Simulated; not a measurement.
# Charge state +1 of V_N-V_Al in AlN (F-43m)

Aim: the structure, spin and electronic states of V_N-V_Al in AlN (F-43m) with charge +1. The model is a cell of 54 host atoms with 1 N and 1 Al taken out.

Program: an electronic-structure code. Level of theory: plane-wave PAW DFT, r2SCAN; relaxation and single points of a defect supercell at fixed charge in a uniform background. Results are calculated unless marked as measured.

**1. The starting structure**

The cell holds 52 atoms: 26 Al and 26 N. Cell: a = 9.270 Å, b = 9.270 Å, c = 9.270 Å, α = 60.0°, β = 60.0°, γ = 60.0°. It derives from AlN (space group F-43m). Nearest the centre at fractional (0.375, 0.375, 0.542): N12 at 2.38 Å, N24 at 2.38 Å, Al31 at 2.38 Å, Al43 at 2.38 Å, Al27 at 2.38 Å, N28 at 2.38 Å, N10 at 3.23 Å, N16 at 3.23 Å. The cell carries charge +1.

As a file:

```xyz
52
Lattice="0.0000 6.5546 6.5546 6.5546 0.0000 6.5546 6.5546 6.5546 0.0000" Properties=species:S:1:pos:R:3 pbc="T T T"
Al    0.0000    0.0000    0.0000
N     1.0924    1.0924    1.0924
Al    2.1849    2.1849    0.0000
N     3.2773    3.2773    1.0924
Al    4.3698    4.3698    0.0000
N     5.4622    5.4622    1.0924
Al    2.1849    0.0000    2.1849
N     3.2773    1.0924    3.2773
Al    4.3698    2.1849    2.1849
N     5.4622    3.2773    3.2773
Al    6.5546    4.3698    2.1849
N     7.6471    5.4622    3.2773
Al    4.3698    0.0000    4.3698
N     5.4622    1.0924    5.4622
Al    6.5546    2.1849    4.3698
N     7.6471    3.2773    5.4622
Al    8.7395    4.3698    4.3698
N     9.8320    5.4622    5.4622
Al    0.0000    2.1849    2.1849
N     1.0924    3.2773    3.2773
Al    2.1849    4.3698    2.1849
N     3.2773    5.4622    3.2773
Al    4.3698    6.5546    2.1849
N     5.4622    7.6471    3.2773
Al    2.1849    2.1849    4.3698
N     3.2773    3.2773    5.4622
Al    4.3698    4.3698    4.3698
N     7.6471    7.6471    5.4622
Al    4.3698    2.1849    6.5546
N     5.4622    3.2773    7.6471
Al    6.5546    4.3698    6.5546
N     7.6471    5.4622    7.6471
Al    8.7395    6.5546    6.5546
N     9.8320    7.6471    7.6471
Al    0.0000    4.3698    4.3698
N     1.0924    5.4622    5.4622
Al    2.1849    6.5546    4.3698
N     3.2773    7.6471    5.4622
Al    4.3698    8.7395    4.3698
N     5.4622    9.8320    5.4622
Al    2.1849    4.3698    6.5546
N     3.2773    5.4622    7.6471
Al    4.3698    6.5546    6.5546
N     5.4622    7.6471    7.6471
Al    6.5546    8.7395    6.5546
N     7.6471    9.8320    7.6471
Al    4.3698    4.3698    8.7395
N     5.4622    5.4622    9.8320
Al    6.5546    6.5546    8.7395
N     7.6471    7.6471    9.8320
Al    8.7395    8.7395    8.7395
N     9.8320    9.8320    9.8320
```

The host's dielectric constants go in as inputs: 4.64 for the electrons alone, 8.52 with the ions, computed on the host (DFPT, PBEsol, on the r2SCAN cell), and a cell off the functional's own equilibrium shifts the ionic part.

The cell's shortest repeat is 9.3 Å.

The run is spin-polarised, with the moment locked to 1 μB.

**2. Relaxing the atoms, r2SCAN**

Random displacements of about 0.05 Å break the site symmetry at the start, so that the relaxation can reach a distorted minimum if there is one. Forces are taken at one point at (¼, ¼, ¼). The cell holds 1 electron fewer than the neutral one, with a uniform background that keeps it neutral on the whole. The electron count is odd, so at least one spin is unpaired; this run locks the moment at 1 μB.

The input, qp1_M1.relax/input.yaml:

```yaml
crystal:
  lattice:
    - [0.0, 6.55463774, 6.55463774]
    - [6.55463774, 0.0, 6.55463774]
    - [6.55463774, 6.55463774, 0.0]
  atoms:
    - { symbol: Al, position: [0.0, 0.0, 0.0] }
    - { symbol: "N", position: [0.08333333, 0.08333333, 0.08333333] }
    - { symbol: Al, position: [0.0, 0.0, 0.33333333] }
    - { symbol: "N", position: [0.08333333, 0.08333333, 0.41666667] }
    - { symbol: Al, position: [0.0, 0.0, 0.66666667] }
    - { symbol: "N", position: [0.08333333, 0.08333333, 0.75] }
    - { symbol: Al, position: [0.0, 0.33333333, 0.0] }
    - { symbol: "N", position: [0.08333333, 0.41666667, 0.08333333] }
    - { symbol: Al, position: [0.0, 0.33333333, 0.33333333] }
    - { symbol: "N", position: [0.08333333, 0.41666667, 0.41666667] }
    - { symbol: Al, position: [0.0, 0.33333333, 0.66666667] }
    - { symbol: "N", position: [0.08333333, 0.41666667, 0.75] }
    - { symbol: Al, position: [0.0, 0.66666667, 0.0] }
    - { symbol: "N", position: [0.08333333, 0.75, 0.08333333] }
    - { symbol: Al, position: [0.0, 0.66666667, 0.33333333] }
    - { symbol: "N", position: [0.08333333, 0.75, 0.41666667] }
    - { symbol: Al, position: [0.0, 0.66666667, 0.66666667] }
    - { symbol: "N", position: [0.08333333, 0.75, 0.75] }
    - { symbol: Al, position: [0.33333333, 0.0, 0.0] }
    - { symbol: "N", position: [0.41666667, 0.08333333, 0.08333333] }
    - { symbol: Al, position: [0.33333333, 0.0, 0.33333333] }
    - { symbol: "N", position: [0.41666667, 0.08333333, 0.41666667] }
    - { symbol: Al, position: [0.33333333, 0.0, 0.66666667] }
    - { symbol: "N", position: [0.41666667, 0.08333333, 0.75] }
    - { symbol: Al, position: [0.33333333, 0.33333333, 0.0] }
    - { symbol: "N", position: [0.41666667, 0.41666667, 0.08333333] }
    - { symbol: Al, position: [0.33333333, 0.33333333, 0.33333333] }
    - { symbol: "N", position: [0.41666667, 0.41666667, 0.75] }
    - { symbol: Al, position: [0.33333333, 0.66666667, 0.0] }
    - { symbol: "N", position: [0.41666667, 0.75, 0.08333333] }
    - { symbol: Al, position: [0.33333333, 0.66666667, 0.33333333] }
    - { symbol: "N", position: [0.41666667, 0.75, 0.41666667] }
    - { symbol: Al, position: [0.33333333, 0.66666667, 0.66666667] }
    - { symbol: "N", position: [0.41666667, 0.75, 0.75] }
    - { symbol: Al, position: [0.66666667, 0.0, 0.0] }
    - { symbol: "N", position: [0.75, 0.08333333, 0.08333333] }
    - { symbol: Al, position: [0.66666667, 0.0, 0.33333333] }
    - { symbol: "N", position: [0.75, 0.08333333, 0.41666667] }
    - { symbol: Al, position: [0.66666667, 0.0, 0.66666667] }
    - { symbol: "N", position: [0.75, 0.08333333, 0.75] }
    - { symbol: Al, position: [0.66666667, 0.33333333, 0.0] }
    - { symbol: "N", position: [0.75, 0.41666667, 0.08333333] }
    - { symbol: Al, position: [0.66666667, 0.33333333, 0.33333333] }
    - { symbol: "N", position: [0.75, 0.41666667, 0.41666667] }
    - { symbol: Al, position: [0.66666667, 0.33333333, 0.66666667] }
    - { symbol: "N", position: [0.75, 0.41666667, 0.75] }
    - { symbol: Al, position: [0.66666667, 0.66666667, 0.0] }
    - { symbol: "N", position: [0.75, 0.75, 0.08333333] }
    - { symbol: Al, position: [0.66666667, 0.66666667, 0.33333333] }
    - { symbol: "N", position: [0.75, 0.75, 0.41666667] }
    - { symbol: Al, position: [0.66666667, 0.66666667, 0.66666667] }
    - { symbol: "N", position: [0.75, 0.75, 0.75] }
  host:
    repeats: [3, 3, 3]
    atoms:
      - { symbol: Al, position: [0.0, 0.0, 0.0] }
      - { symbol: "N", position: [0.25, 0.25, 0.25] }
total_charge: 1
basis:
  ecutwfc: 500
  xc_grid: 2
hamiltonian:
  xc: r2scan
kpoints:
  mp_grid: { grid: [1, 1, 1], shift: [0.25, 0.25, 0.25] }
magnetization:
  spin_polarized: true
  initial_magnetization: 1
  spin_locking: { lock_magnetization: hard }
scf:
  occupations: { method: fixed }
  max_iter: 60
output:
  forces: true
  charged_corrections:
    epsilon: 4.64
    static_epsilon: 8.52
    defect_position: [0.375, 0.375, 0.541667]
relax:
  f_tol: 0.02
  max_steps: 80
  random_displacement: { amplitude: 0.05, seed: 3566 }
checkpoint:
  write: "../qp1_M1.relax.run"
  compress: false
  write_wavefunctions: true
  write_every: 100000
```

Launch:

```
$ dft run input.yaml --threads 4 --pin off --max-ram 7536MiB --backend cpu --events-out ev --progress --plain --runs-dir out
```

Numbers of over 12 decimals in the logs are rounded to 6 here.

Log:

```text
[... repeated set-up lines and file paths are left out, and long positions are rounded to six places ...]
Warning: This run holds its total moment fixed (magnetization.spin_locking.lock_magnetization: hard) and mixes its density by anderson or broyden (scf.mixing.algorithm, typed or taken by auto). [...]
Engine: dft, aarch64-unknown-linux-gnu
Pseudopotentials: kind: paw
Pseudopotential: Al, paw, valence charge 3, recommended cutoff 500 eV (meta_gga), Al.paw
Pseudopotential: N, paw, valence charge 5, recommended cutoff 500 eV (meta_gga), N.paw
Functional definition: r2SCAN
  parameter k0 = 0.174
  parameter k1 = 0.065
  parameter a1 = 4.9479
  exchange = r2scan_x(k0 = k0, k1 = k1, a1 = a1)
  correlation = r2scan_c
Crystal: 52 atoms, lattice volume = 563.217 Å³
Basis set: ecut = 500 eV, 14331 PW (Γ), exchange–correlation on 144×144×144 points (8 copies of the dense FFT grid, shifted against one another)
Bands: 156, of which v1, the nominal top of the filled ones, is band 104 counted from 1 (103 counted from 0)
Symmetry: 1 space group operations
k-points: 1
Non-local potential: Al, projectors of the file, l = 0: 2, l = 1: 2, l = 2: 1
Non-local potential: N, projectors of the file, l = 0: 2, l = 1: 2, l = 2: 1
PAW form: soft (Blöchl's): semilocal exchange-correlation on the pseudo side does not see the compensation charge
PAW frozen core: Al, regenerated for the run's functional (the file was generated under x = pbe(κ = 0.804, μ = 0.219515), c = pbe(β = 0.066725))
PAW frozen core: N, regenerated for the run's functional (the file was generated under x = pbe(κ = 0.804, μ = 0.219515), c = pbe(β = 0.066725))
PAW one-centre angular grid: Al, 302 points (default); XC on 160 Gauss nodes
PAW one-centre angular grid: N, 302 points (default); XC on 160 Gauss nodes
Initial density: superposition of atomic densities (chi_scale 0.1, normalization cell, long waves kept (reshape's long-wave potential 0.15 eV rms))
Starting moments: Σ|m| = 1 μB on 52 of 52 sites
Initial wavefunctions: pseudopotential atomic-orbital guess
Functional: x = r2scan, c = r2scan; τ floored in thin density (d = 2e-4 eV/Å³)
SCF iter   1: F=—  HF=-24165.507823 eV  |F-HF|=—  |Δ(HF+E_count)|=         —  Δρ=6.99e-2 (↑6.97e-2 ↓6.99e-2)  dr2=1.44e2  dr2_τ=3.89e0  dr2_m=3.33e-1  M=1.000 μB ∫|m|=1.013 μB  β_m=1.20  ethr=3.10e-3  ⟨swp⟩=5.0  Hψ=1032  notcnv=0  defer=100
preconditioner: auto → Resta (q_TF=auto, 2.309 Å⁻¹)  ε∞=3.3  [insulator: Δε(μ)=0.182 eV  Ē_g=14.917 eV  n_scr=112 (ndim 8)  ℏωp=22.5 eV  f_vac=0.000  ε∞_Penn≈3.3]
spin=Collinear: Resta preconditioning applied to the charge; magnetization (m = ρ↑ − ρ↓) channel mixes plain (no charge-response kernel on spin).
SCF iter   2: F=—  HF=-24137.914886 eV  |F-HF|=—  |Δ(HF+E_count)|=    2.76e1  Δρ=3.69e-2 (↑3.69e-2 ↓3.61e-2)  dr2=3.74e1  dr2_τ=4.56e-1  dr2_m=7.15e-2  M=1.000 μB ∫|m|=1.657 μB  β_m=1.20  ethr=3.10e-3  ⟨swp⟩=3.0  Hψ=549  notcnv=0  defer=101  κ⁻¹=1.0e0(r=1)
SCF iter   3: F=—  HF=-24134.192387 eV  |F-HF|=—  |Δ(HF+E_count)|=    3.72e0  Δρ=2.39e-2 (↑2.39e-2 ↓2.07e-2)  dr2=1.13e1  dr2_τ=2.45e-1  dr2_m=1.82e-1  M=1.000 μB ∫|m|=2.625 μB  β_m=1.20  ethr=3.10e-3  ⟨swp⟩=2.5  Hψ=483  notcnv=0  defer=97  κ⁻¹=3.7e-1(r=2)
SCF iter   4: F=—  HF=-24134.419847 eV  |F-HF|=—  |Δ(HF+E_count)|=   2.27e-1  Δρ=1.55e-2 (↑1.55e-2 ↓1.45e-2)  dr2=3.41e0  dr2_τ=4.21e-2  dr2_m=3.66e-2  M=1.000 μB ∫|m|=3.071 μB  β_m=1.20  ethr=3.10e-3  ⟨swp⟩=2.0  Hψ=491  notcnv=0  defer=101  κ⁻¹=1.8e-2(r=3)
SCF iter   5: F=—  HF=-24134.696205 eV  |F-HF|=—  |Δ(HF+E_count)|=   2.76e-1  Δρ=9.21e-3 (↑8.15e-3 ↓9.21e-3)  dr2=9.86e-1  dr2_τ=1.38e-2  dr2_m=2.53e-2  M=1.000 μB ∫|m|=3.221 μB  β_m=1.20  ethr=1.65e-3  ⟨swp⟩=2.5  Hψ=438  notcnv=0  defer=101  κ⁻¹=3.7e-3(r=4)
SCF iter   6: F=—  HF=-24134.747408 eV  |F-HF|=—  |Δ(HF+E_count)|=   5.12e-2  Δρ=4.67e-3 (↑4.59e-3 ↓4.67e-3)  dr2=3.82e-1  dr2_τ=4.07e-3  dr2_m=1.88e-3  M=1.000 μB ∫|m|=3.244 μB  β_m=1.20  ethr=4.76e-4  ⟨swp⟩=2.5  Hψ=437  notcnv=0  defer=101  κ⁻¹=2.0e-3(r=5)
SCF iter   7: F=—  HF=-24134.775697 eV  |F-HF|=—  |Δ(HF+E_count)|=   2.83e-2  Δρ=2.47e-3 (↑1.98e-3 ↓2.47e-3)  dr2=5.99e-2  dr2_τ=1.77e-3  dr2_m=7.09e-3  M=1.000 μB ∫|m|=3.231 μB  β_m=1.20  ethr=1.85e-4  ⟨swp⟩=2.5  Hψ=390  notcnv=0  defer=101  κ⁻¹=3.6e-4(r=6)
SCF iter   8: F=—  HF=-24134.801220 eV  |F-HF|=—  |Δ(HF+E_count)|=   2.55e-2  Δρ=1.01e-3 (↑8.24e-4 ↓1.01e-3)  dr2=9.61e-3  dr2_τ=2.25e-4  dr2_m=1.25e-3  M=1.000 μB ∫|m|=3.229 μB  β_m=1.20  ethr=2.89e-5  ⟨swp⟩=2.5  Hψ=400  notcnv=0  defer=101  κ⁻¹=1.1e-4(r=7)
SCF iter   9: F=—  HF=-24134.806846 eV  |F-HF|=—  |Δ(HF+E_count)|=   5.63e-3  Δρ=4.37e-4 (↑4.37e-4 ↓4.17e-4)  dr2=2.38e-3  dr2_τ=3.63e-5  dr2_m=1.65e-5  M=1.000 μB ∫|m|=3.223 μB  β_m=1.20  ethr=4.64e-6  ⟨swp⟩=2.5  Hψ=495  notcnv=0  defer=101  κ⁻¹=1.5e-5(r=8)
SCF iter  10: F=—  HF=-24134.807438 eV  |F-HF|=—  |Δ(HF+E_count)|=   5.92e-4  Δρ=2.15e-4 (↑2.15e-4 ↓2.11e-4)  dr2=6.84e-4  dr2_τ=8.17e-6  dr2_m=7.41e-6  M=1.000 μB ∫|m|=3.217 μB  β_m=1.20  ethr=1.15e-6  ⟨swp⟩=2.0  Hψ=387  notcnv=0  defer=101  κ⁻¹=9.3e-6(r=8)
[...]
relax step   4: F+E_penalty+E_count = -24137.33327691 eV  Δ(F+E_penalty+E_count) = +1.197e-3 eV  max|allowed force component| = 2.947e-1 eV/Å  Δτ_max = 0.0361 Å  (9 SCF iters, dr2 threshold 4.43e-6 eV, rejected (line search))
[...]
relax step   5: F+E_penalty+E_count = -24137.34442013 eV  Δ(F+E_penalty+E_count) = -9.947e-3 eV  max|allowed force component| = 1.603e-2 eV/Å  Δτ_max = 0.0176 Å  (10 SCF iters, accepted)
NSCF: frozen V_eff on 1 k-points
the band table was solved once a step of the walk had ended and its energy, with any forces and stress, was formed, with the checks that follow a solve (1916 applications of the Hamiltonian). They found nothing against the state; [...]
iter 1 solved again at ethr=2.22e-11 eV; its pass at ethr=3.10e-3 eV (dr2=4.59e-8 eV) is discarded
SCF iter   1: F=—  HF=-24137.344420 eV  |F-HF|=—  |Δ(HF+E_count)|=         —  Δρ=1.87e-6 (↑1.67e-6 ↓1.87e-6)  dr2=4.59e-8  dr2_τ=5.16e-10  dr2_m=6.19e-10  M=1.000 μB ∫|m|=3.145 μB  β_m=1.20  ethr=2.22e-11  ⟨swp⟩=1.0  Hψ=870  notcnv=0
SCF iter   2: F=-24137.344420 eV  HF=-24137.344420 eV  |F-HF|=1.59e-8  |Δ(HF+E_count)|=   1.48e-8  Δρ=1.32e-6 (↑1.28e-6 ↓1.32e-6)  dr2=2.47e-8  dr2_τ=2.79e-10  dr2_m=3.79e-11  M=1.000 μB ∫|m|=3.145 μB  ethr=2.22e-11  ⟨swp⟩=3.0  Hψ=610  notcnv=0
SCF 6 converged in 2 iterations: F = -24137.344420 eV  dr2 = 2.47e-8
NSCF: frozen V_eff on 1 k-points
the band table was solved once a step of the walk had ended and its energy, with any forces and stress, was formed, with the checks that follow a solve (1277 applications of the Hamiltonian). They found nothing against the state; [...]
SCF converged after 2 iterations
Stability not checked: this state was not tested for a lower state beside it, because the mixer in use, unlike msr1, does not test its closes by its own steps (another_mixer; see scf.mixing.algorithm and scf.lower_state_search)
Magnetization: 1.0000 μB (104.0000 up, 103.0000 down)
Absolute magnetization: 3.1542 μB (∫|ρ↑−ρ↓|, with the PAW one-centre terms)
Spin contamination: 0.9615 ħ² per cell (⟨S²⟩ above its minimum at these occupations)
Per-site moments (μB) at R_I (Å): [(3.273895628797291e-5, 0.778779), (-0.00305126, 0.773295), (-0.0024832, 0.773295), [... 49 left out ...]
Free energy (F): -24137.344420 eV
Harris-Foulkes:  -24137.344420 eV  (|F-HF|=1.59e-8)
Internal energy: -24137.344420 eV  (E = F + TS)
E sigma→0 (E₀):  -24137.344420 eV
Fermi energy:    7.008244 (↑ 6.427275, ↓ 7.008244) eV
--- Per-component energies (eV) ---
  E_band       = 205.365071
  E_kinetic    = 4157.270482
  E_local      = -6382.551185  (includes V_loc(G=0)·N_el)
  E_nonlocal   = 1412.533876
  E_hartree    = 2270.357083
  E_xc         = -2555.031973
  E_vxc        = -3076.595975  (∫ρ·V_xc dr)
  E_paw        = -15664.001725  (= ΣΔE_a)
  E_vpaw       = -611.495022  (= ΣTr[D̂ρ^β])
  E_aug_tail   = 0.000426  (compensation charges beyond the density's cutoff)
  E_vtau       = 165.488508  (kinetic-family band-sum trace: ∫τ·v_τ [+ j·A + Jᵃ·Aᵃ] dr)
  E_ewald      = -7373.589916
  E_core_change = -2.331488  (= ΣΔE_core)
  E_smearing   = -0.000000  (= −TS)
  E_closure    = 0.000000  (closes the sum)
  E_deformation_potential = 16.561185  (in the stress; not in F)
  Σ components = -24137.344420   (vs F -24137.344420, Δ=0.00e0)
--- Forces (eV/Å), atoms counted from 1 ---
  atom   1  Al     0.00176625     0.00037306    -0.00087595
  atom   2  N      0.00319407    -0.00251809    -0.00156568
  [... 7 atoms left out ...]
  atom  10  N      0.00250849     0.00391290     0.00105718
  atom  11  Al    -0.01494254    -0.00665134    -0.01106344
  atom  12  N      0.00996378    -0.00565069    -0.01091462
  [... 9 atoms left out ...]
  atom  22  N     -0.00178593    -0.00392889     0.00135964
  atom  23  Al     0.00908910     0.01205554     0.01167374
  atom  24  N      0.00690428    -0.00781531     0.00576699
  [... 2 atoms left out ...]
  atom  27  Al    -0.00451166    -0.00337464    -0.00445031
  atom  28  N      0.00444699    -0.00359540     0.00042504
  [... 2 atoms left out ...]
  atom  31  Al    -0.00562589     0.00091329    -0.00034030
  [... 11 atoms left out ...]
  atom  43  Al     0.00407963     0.00139183    -0.00914760
  [... 9 atoms left out ...]
  max |Σ_I F_I| component: 5.60e-2 eV/Å
--- Charged-cell corrections in eV (Makov–Payne, q = +1.000 e, ε = 8.520) ---
  F (periodic)     = -24137.344420  (uncorrected; the corrections below are reported, never added to it)
  E_corr1          = +0.295549  (monopole, q²α_M/2εL)
  F Makov-Payne    = -24137.048871  (F + E_corr1; no measured alignment; for a localised charge, not one spread in a band: unchecked)
  no potential alignment in this run, which stands beside a crystal: run the host's input off dft write-host-input, and read the two finished runs by dft place-levels (neither reads a slab, a wire or a sheet, whose cell leaves a vacuum)
--- Band table (eV) ---
  k-point 0 ↑: bands = ["-9.3820", "-8.6861", "-8.3521", "-8.2785", [... 148 left out ...] "17.5455", "17.5552", "17.5935", "17.9440"]
  k-point 0 ↓: bands = ["-9.3451", "-8.6518", "-8.3582", "-8.2485", [... 148 left out ...] "17.5715", "17.6044", "17.6467", "17.9814"]
--- Relaxed structure (5 steps of the walk, 4 accepted, 0 SCFs on fresh bases) ---
  F+E_penalty+E_count = -24137.34442013 eV   max|allowed force component| = 1.603e-2 eV/Å
  atoms:
    - { symbol: Al, position: [-0.000790, 0.000192, 7.086627892839291e-6] }
    - { symbol: N, position: [0.082189, 0.083187, 0.085305] }
    [... 7 atoms left out ...]
    - { symbol: N, position: [0.083224, 0.417216, 0.417583] }
    - { symbol: Al, position: [0.000366, 0.331300, 0.668297] }
    - { symbol: N, position: [0.058516, 0.425524, 0.758348] }
    [... 9 atoms left out ...]
    - { symbol: N, position: [0.416103, 0.084108, 0.417810] }
    - { symbol: Al, position: [0.330195, 0.000711, 0.668374] }
    - { symbol: N, position: [0.425223, 0.057336, 0.759266] }
    [... 2 atoms left out ...]
    - { symbol: Al, position: [0.325800, 0.326724, 0.327469] }
    - { symbol: N, position: [0.426571, 0.427084, 0.760814] }
    [... 2 atoms left out ...]
    - { symbol: Al, position: [0.326067, 0.686464, 0.327012] }
    [... 11 atoms left out ...]
    - { symbol: Al, position: [0.685869, 0.327251, 0.326418] }
    [... 9 atoms left out ...]
```

It took 1.8 min on 4 threads of Arm Neoverse V1, shared host; peak memory 1.8 GiB.

Step by step:

| step | energy less that of the first step (eV) | largest force component (eV/Å) |
| --- | --- | --- |
| 1 | 0.0000 | 2.3281 |
| 2 | -1.9223 | 1.1974 |
| 3 | -2.5268 | 0.2663 |
| 4 | -2.5256 | 0.2947 |
| 5 | -2.5367 | 0.0160 |

Relaxation step 4 was tried and not accepted.

The atoms that moved most (Å, from the sites as typed, ahead of the random displacement, the mean shift of all atoms taken out):

| atom | dx | dy | dz | length |
| --- | --- | --- | --- | --- |
| N28 | 0.133 | 0.135 | 0.136 | 0.234 |
| N24 | -0.116 | 0.116 | -0.111 | 0.198 |
| N12 | 0.107 | -0.109 | -0.102 | 0.183 |
| Al27 | -0.088 | -0.088 | -0.090 | 0.153 |
| Al43 | -0.091 | 0.080 | 0.089 | 0.150 |
| Al31 | 0.082 | -0.090 | 0.085 | 0.149 |
| Al25 | -0.004 | -0.004 | -0.032 | 0.032 |
| Al45 | -0.021 | 0.018 | 0.000 | 0.028 |

The largest force component ends at 0.0160 eV/Å, within the tolerance of 0.02 eV/Å. The energy fell by 2.54 eV, counted from the randomly displaced start.

Neighbours of the ideal centre at the end:

| atom | distance (Å) |
| --- | --- |
| Al43 | 2.518 |
| Al31 | 2.520 |
| Al27 | 2.520 |
| N12 | 2.556 |
| N24 | 2.566 |
| N28 | 2.602 |
| N38 | 3.218 |
| N22 | 3.220 |
| N44 | 3.222 |
| N10 | 3.224 |
| N32 | 3.225 |
| Al39 | 3.229 |
| N16 | 3.230 |
| Al17 | 3.232 |
| Al11 | 3.234 |
| Al23 | 3.235 |

(Part 1 of 2 ends here.)

[Logs are printed without paths, hosts, clocks, repeated set-up lines and the standing remarks that a program may print on its own settings, such as how far it seeks lower states.]

[Hosts, paths, dates, database ids (printed as entryN), source tags and the programs' standing remarks are cut or masked in the printed files.]

[A defect's name tells the site on which it was built; relaxed atoms can leave that site.]

[For some hosts the program warned that the k-mesh of the response run may be too coarse for force constants and the static dielectric constant; such warnings are not shown here.]
